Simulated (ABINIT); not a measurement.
# AgCl (Pm-3m): a self-consistent loop beyond G0W0, cycle by cycle, part 2 of 2

Wanted: G0W0 and self-consistent gaps of AgCl (Pm-3m), with the cost of the cycles.

ABINIT 10.8.3; LDA and many-body steps on it, plane waves. Known limits of the many-body steps: not at the basis limit; d shell near the gap, gap tends to lie low; no spin-orbit coupling; coarse k mesh.

So far. Step 11 (evGW, cycle 1): Against G0W0 in ABINIT (4×4×4 mesh, 62 bands, screening to 130.6 eV, Godby-Needs plasmon pole), the gap moves by +0.604 eV. Step 14 (evGW, cycle 2): Against the cycle before, the gap moves by +0.071 eV.

### 17. evGW, cycle 3

This step: evGW on LDA, plane waves, norm-conserving pseudopotentials.

run.abi

```
acell 3*1.0 Angstrom
rprim 
  3.433973000000 0.000000000000 0.000000000000
  0.000000000000 3.433973000000 0.000000000000
  0.000000000000 0.000000000000 3.433973000000
ntypat 2
znucl 47 17
natom 2
typat 1 2
xred 
  0.000000000000 0.000000000000 0.000000000000
  0.500000000000 0.500000000000 0.500000000000
pp_dirpath "pseudos"
pseudos "Ag.upf, Cl.upf"
ecut 39
ngkpt 4 4 4
nshiftk 1
shiftk 0 0 0
kptopt 1
chksymbreak 0
istwfk *1
occopt 1
irdwfk 1
optdriver 4
nband 62
gwcalctyp 10
ecutsigx 39
symsigma 1
nkptgw 10
kptgw 
  0.0000000000 0.0000000000 0.0000000000
  0.2500000000 0.0000000000 0.0000000000
  0.5000000000 0.0000000000 0.0000000000
  0.2500000000 0.2500000000 0.0000000000
  0.5000000000 0.2500000000 0.0000000000
  0.5000000000 0.5000000000 0.0000000000
  0.2500000000 0.2500000000 0.2500000000
  0.5000000000 0.2500000000 0.2500000000
  0.5000000000 0.5000000000 0.2500000000
  0.5000000000 0.5000000000 0.5000000000
bdgw 
  6 32
  6 32
  6 32
  6 32
  6 32
  6 32
  6 32
  6 32
  6 32
  6 32
ecuteps 4.8
irdscr 1
ppmodel 1
irdqps 1
indata_prefix "in"
outdata_prefix "out"
tmpdata_prefix "tmp"
```

On the command line:

```console
$ OMP_NUM_THREADS=1 mpirun -n 4 abinit run.abi > log
```

Elapsed: 2.3 min, on 4 MPI ranks of Arm Neoverse V1, shared host; peak memory 1.8 GiB.

This step gave:

* quasiparticle gap on the mesh: 2.392 eV
* gap of the density functional on the mesh: 0.2732 eV
* k of the valence top: 0.5, 0, 0
* k of the conduction bottom: 0, 0, 0
* least direct quasiparticle gap on the computed points: 3.963 eV

Against the cycle before, the gap moves by +0.013 eV.

### 18. Screening, 4×4×4 mesh, 62 bands, screening to 130.6 eV

This step: RPA screening on LDA, plane waves, norm-conserving pseudopotentials.

run.abi

```
acell 3*1.0 Angstrom
rprim 
  3.433973000000 0.000000000000 0.000000000000
  0.000000000000 3.433973000000 0.000000000000
  0.000000000000 0.000000000000 3.433973000000
ntypat 2
znucl 47 17
natom 2
typat 1 2
xred 
  0.000000000000 0.000000000000 0.000000000000
  0.500000000000 0.500000000000 0.500000000000
pp_dirpath "pseudos"
pseudos "Ag.upf, Cl.upf"
ecut 39
ngkpt 4 4 4
nshiftk 1
shiftk 0 0 0
kptopt 1
chksymbreak 0
istwfk *1
occopt 1
irdwfk 1
optdriver 3
nband 62
ecuteps 4.8
inclvkb 2
awtr 1
symchi 1
gwcalctyp 10
mbpt_sciss 2.271 eV
nqptdm 1
qptdm 
  0 0 0
indata_prefix "in"
outdata_prefix "out"
tmpdata_prefix "tmp"
```

Elapsed: 4.6 s, on 4 MPI ranks; peak memory 0.47 GiB.

Numbers from this step:

```yaml
eps_infinity_with_local_fields_on_this_mesh_along_the_program_s_q_direction: 5.689
the_same_without_local_fields: 6.012
plasma_frequency: 29.75 eV
plane_waves_in_the_screening_matrix: 147
```

This screening uses the functional's bands under a rigid shift, the mean opening of the cycle before.

### 19. Screening, 4×4×4 mesh, 62 bands, screening to 130.6 eV

This step: RPA screening on LDA from quasiparticle energies, plane waves, norm-conserving pseudopotentials.

run.abi, as its differences from that of step 18:

```diff
@@ -29,7 +29,15 @@
 symchi 1
+irdqps 1
 gwcalctyp 10
-mbpt_sciss 2.271 eV
-nqptdm 1
+nqptdm 9
 qptdm 
-  0 0 0
+  0.2500000000 0.0000000000 0.0000000000
+  0.5000000000 0.0000000000 0.0000000000
+  0.2500000000 0.2500000000 0.0000000000
+  0.5000000000 0.2500000000 0.0000000000
+  0.5000000000 0.5000000000 0.0000000000
+  0.2500000000 0.2500000000 0.2500000000
+  0.5000000000 0.2500000000 0.2500000000
+  0.5000000000 0.5000000000 0.2500000000
+  0.5000000000 0.5000000000 0.5000000000
 indata_prefix "in"
```

mrgscr.stdin

```
2
merged
q0_SCR
out_SCR
1
```

On the command line:

```console
$ OMP_NUM_THREADS=1 mpirun -n 4 abinit run.abi > log; mrgscr < mrgscr.stdin
```

Wall time 12 s (4 MPI ranks); peak memory 0.57 GiB.

This step gave:

```yaml
plasma_frequency: 29.75 eV
plane_waves_in_the_screening_matrix: 147
```

This screening reads the quasiparticle levels of the cycle before.

### 20. evGW, cycle 4

This step: evGW on LDA, plane waves, norm-conserving pseudopotentials.

run.abi, as its differences from that of step 19:

```diff
@@ -23,12 +23,10 @@
 irdwfk 1
-optdriver 3
+optdriver 4
 nband 62
-ecuteps 4.8
-inclvkb 2
-awtr 1
-symchi 1
-irdqps 1
 gwcalctyp 10
-nqptdm 9
-qptdm 
+ecutsigx 39
+symsigma 1
+nkptgw 10
+kptgw 
+  0.0000000000 0.0000000000 0.0000000000
   0.2500000000 0.0000000000 0.0000000000
@@ -42,2 +40,17 @@
   0.5000000000 0.5000000000 0.5000000000
+bdgw 
+  6 32
+  6 32
+  6 32
+  6 32
+  6 32
+  6 32
+  6 32
+  6 32
+  6 32
+  6 32
+ecuteps 4.8
+irdscr 1
+ppmodel 1
+irdqps 1
 indata_prefix "in"
```

On the command line:

```console
$ OMP_NUM_THREADS=1 mpirun -n 4 abinit run.abi > log
```

Elapsed: 2.3 min, on 4 MPI ranks; peak memory 1.8 GiB; 9 min of CPU time.

Numbers from this step:

```yaml
quasiparticle_gap_on_the_mesh: 2.395 eV
gap_of_the_density_functional_on_the_mesh: 0.2732 eV
k_of_the_valence_top: 0.5, 0, 0
k_of_the_conduction_bottom: 0, 0, 0
least_direct_quasiparticle_gap_on_the_computed_points: 3.966 eV
```

Against the cycle before, the gap moves by +0.003 eV.

### 21. Side by side

Times are wall times on 4 MPI ranks of Arm Neoverse V1, shared host, good to a factor of about two. A run's time includes the screening step that it read.

```
           run   mesh  bands  screening cutoff (eV)  DFT gap (eV)  gap on the mesh (eV)  direct (eV)  ε∞ used     time
          G0W0  4×4×4     62                  130.6         0.273                 1.704        3.290     8.35     20 s
evGW0, cycle 1  4×4×4     62                  130.6         0.273                 2.053        3.662     8.35  2.5 min
evGW0, cycle 2  4×4×4     62                  130.6         0.273                 1.907        3.479     8.35  2.5 min
evGW0, cycle 3  4×4×4     62                  130.6         0.273                 1.921        3.501     8.35  2.5 min
evGW0, cycle 4  4×4×4     62                  130.6         0.273                 1.920        3.498     8.35  2.5 min
 evGW, cycle 1  4×4×4     62                  130.6         0.273                 2.308        3.886     6.08  2.6 min
 evGW, cycle 2  4×4×4     62                  130.6         0.273                 2.379        3.951     5.75  2.6 min
 evGW, cycle 3  4×4×4     62                  130.6         0.273                 2.392        3.963     5.70  2.6 min
 evGW, cycle 4  4×4×4     62                  130.6         0.273                 2.395        3.966     5.69  2.5 min
```

### 22. What came out

- G0W0: 1.704 eV
- evGW0, cycle 1: 2.053 eV
- evGW0, cycle 2: 1.907 eV
- evGW0, cycle 3: 1.921 eV
- evGW0, cycle 4: 1.920 eV
- evGW, cycle 1: 2.308 eV
- evGW, cycle 2: 2.379 eV
- evGW, cycle 3: 2.392 eV
- evGW, cycle 4: 2.395 eV
- known limits: not at the basis limit; d shell near the gap, gap tends to lie low; no spin-orbit coupling; coarse k mesh

Only the bands that the input lists are updated; the others, empty or deep, keep the functional's energies or take a rigid shift. The evGW loop starts from the last levels of evGW0, so its cycles and time come on top of those. evGW0 ends at 1.92 eV, +0.22 eV from G0W0, after 4 cycles that took 9.1 min beside the first screening; the last moved the gap by 0.001 eV. evGW ends at 2.40 eV, +0.69 eV from G0W0, after 4 cycles that took 10 min beside the first screening; the last moved the gap by 0.003 eV. The first cycle of evGW0 takes the full correction, without the factor Z, so it overshoots the one-shot value. Bands and cutoff are finite, so the gap is not at the basis limit. The miss can reach some tenths of an eV and take either sign; the mesh is an error of its own. The 4×4×4 mesh is coarse for this cell, which bears on the long-range parts of exchange and screening. In the updated screening the q = 0 part is built from Kohn-Sham bands under a rigid shift, the other q from the quasiparticle levels. A d shell, filled or nearly so, lies near the gap. One-shot GW converges very slowly in bands there, not always from below, and on a semilocal start the gap tends to come out low; starts rich in exact exchange can overshoot instead. The many-body steps are scalar-relativistic: spin-orbit coupling is not in them.

[Paths, hosts, dates, memory and timing lines, banners, echoed tables and standing remarks are left out of the program output.]

[Logs are printed without paths, hosts, clocks, repeated set-up lines and the standing remarks that a program may print on its own settings, such as how far it seeks lower states.]

[Runs of the session that timed out or met a known fault of the program may be left out.]

[Hosts, paths, dates, database ids (printed as entryN), source tags and the programs' standing remarks are cut or masked in the printed files.]

[G0W0 gaps are taken among the corrected bands and points alone; a level outside them can change the order at an edge.]

[Where the unnamed code stands beside ABINIT at settings called matched, ABINIT's density can come from a denser mesh and the files from another edition; pairs whose starting gaps differed by over 0.03 eV were left out, so agreement reads better than it is.]
